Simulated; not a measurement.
Consider Bi2C3N6 (R32).

```
Bi C N
1.0
     3.38425    1.95390    5.09404
    -3.38425    1.95390    5.09404
     0.00000   -3.90779    5.09404
Bi C N
2 3 6
Direct
  0.17492 0.17492 0.17492
  0.82508 0.82508 0.82508
  0.00000 0.72460 0.27540
  0.72460 0.27540 0.00000
  0.27540 0.00000 0.72460
  0.38835 0.99202 0.84259
  0.99202 0.84259 0.38835
  0.84259 0.38835 0.99202
  0.15741 0.00798 0.61165
  0.61165 0.15741 0.00798
  0.00798 0.61165 0.15741
```

The cell and positions are those that the Materials Project relaxed with its own functionals (PBE, PBE+U or r2SCAN), kept fixed. At the settings of the band run the largest force is still 0.12 eV/Å. Spin-orbit coupling is left out unless a run names it.

Gaps computed with an electronic-structure code without a self-energy: LDA 1.32 eV, PBEsol 1.37 eV, PBE 1.42 eV, PBE+SOC 0.66 eV and DDH-PBE0 2.33 eV. The mean ε∞ by PBE perturbation theory is 5.80.

**Question.** Estimate the G0W0@PBE gap with 4×4×4 mesh, 1017 empty bands, screening to 170 eV, PAW set soft_1 files.

About 2.34 eV: on its mesh the run moves the gap from 1.54 eV by +0.80 eV. Among the scalar-relativistic levels given, DDH-PBE0 is nearest (−0.01 eV). One-shot corrections scale roughly with one over ε∞, here 0.17. Spin-orbit coupling is not in that value; its −0.76 eV at the PBE level would bring it to about 1.58 eV. Bands and cutoff are finite, so the gap is not at the basis limit. The miss can reach some tenths of an eV and take either sign; the mesh is an error of its own. Where an edge is built on 6p states of lead, bismuth or thallium, scalar-relativistic gaps usually stand too wide, by a few tenths to over one eV. The many-body steps are scalar-relativistic: spin-orbit coupling is not in them.

Wall times in the study that this comes from, which may hold more runs than are used here (Bi2C3N6, 11 atoms, k-mesh 4×4×4, cutoff 420 eV), all on 1 × NVIDIA H100 80GB HBM3 (shared by up to 6 runs) with 2 threads of AMD EPYC 7R13 (Zen 3), shared host:

| run | level | empty bands | screening cutoff | frequencies | wall time |
| --- | --- | --- | --- | --- | --- |
| SCF and bands | PBE | – | – | – | 7.3 s |
| G0W0 | PBE | 1017 | 170 eV | contour deformation | 2.3 min |
| SCF and bands | PBE, spin-orbit | – | – | – | 14 s |
| dielectric response | PBE | – | – | – | 42 s |
| SCF and bands | LDA | – | – | – | 12 s |
| SCF and bands | PBEsol | – | – | – | 8.6 s |
| SCF and bands | dielectric-dependent PBE0 | – | – | – | 64 s |

[Paths, hosts, dates, memory and timing lines, banners, echoed tables and standing remarks are left out of the program output.]

[Logs are printed without paths, hosts, clocks, repeated set-up lines and the standing remarks that a program may print on its own settings, such as how far it seeks lower states.]

[Runs of the session that timed out or met a known fault of the program may be left out.]

[Cells called generated may have been cut or substituted from an entry of the Crystallography Open Database or the Materials Project.]

[Hosts, paths, dates, database ids (printed as entryN), source tags and the programs' standing remarks are cut or masked in the printed files.]
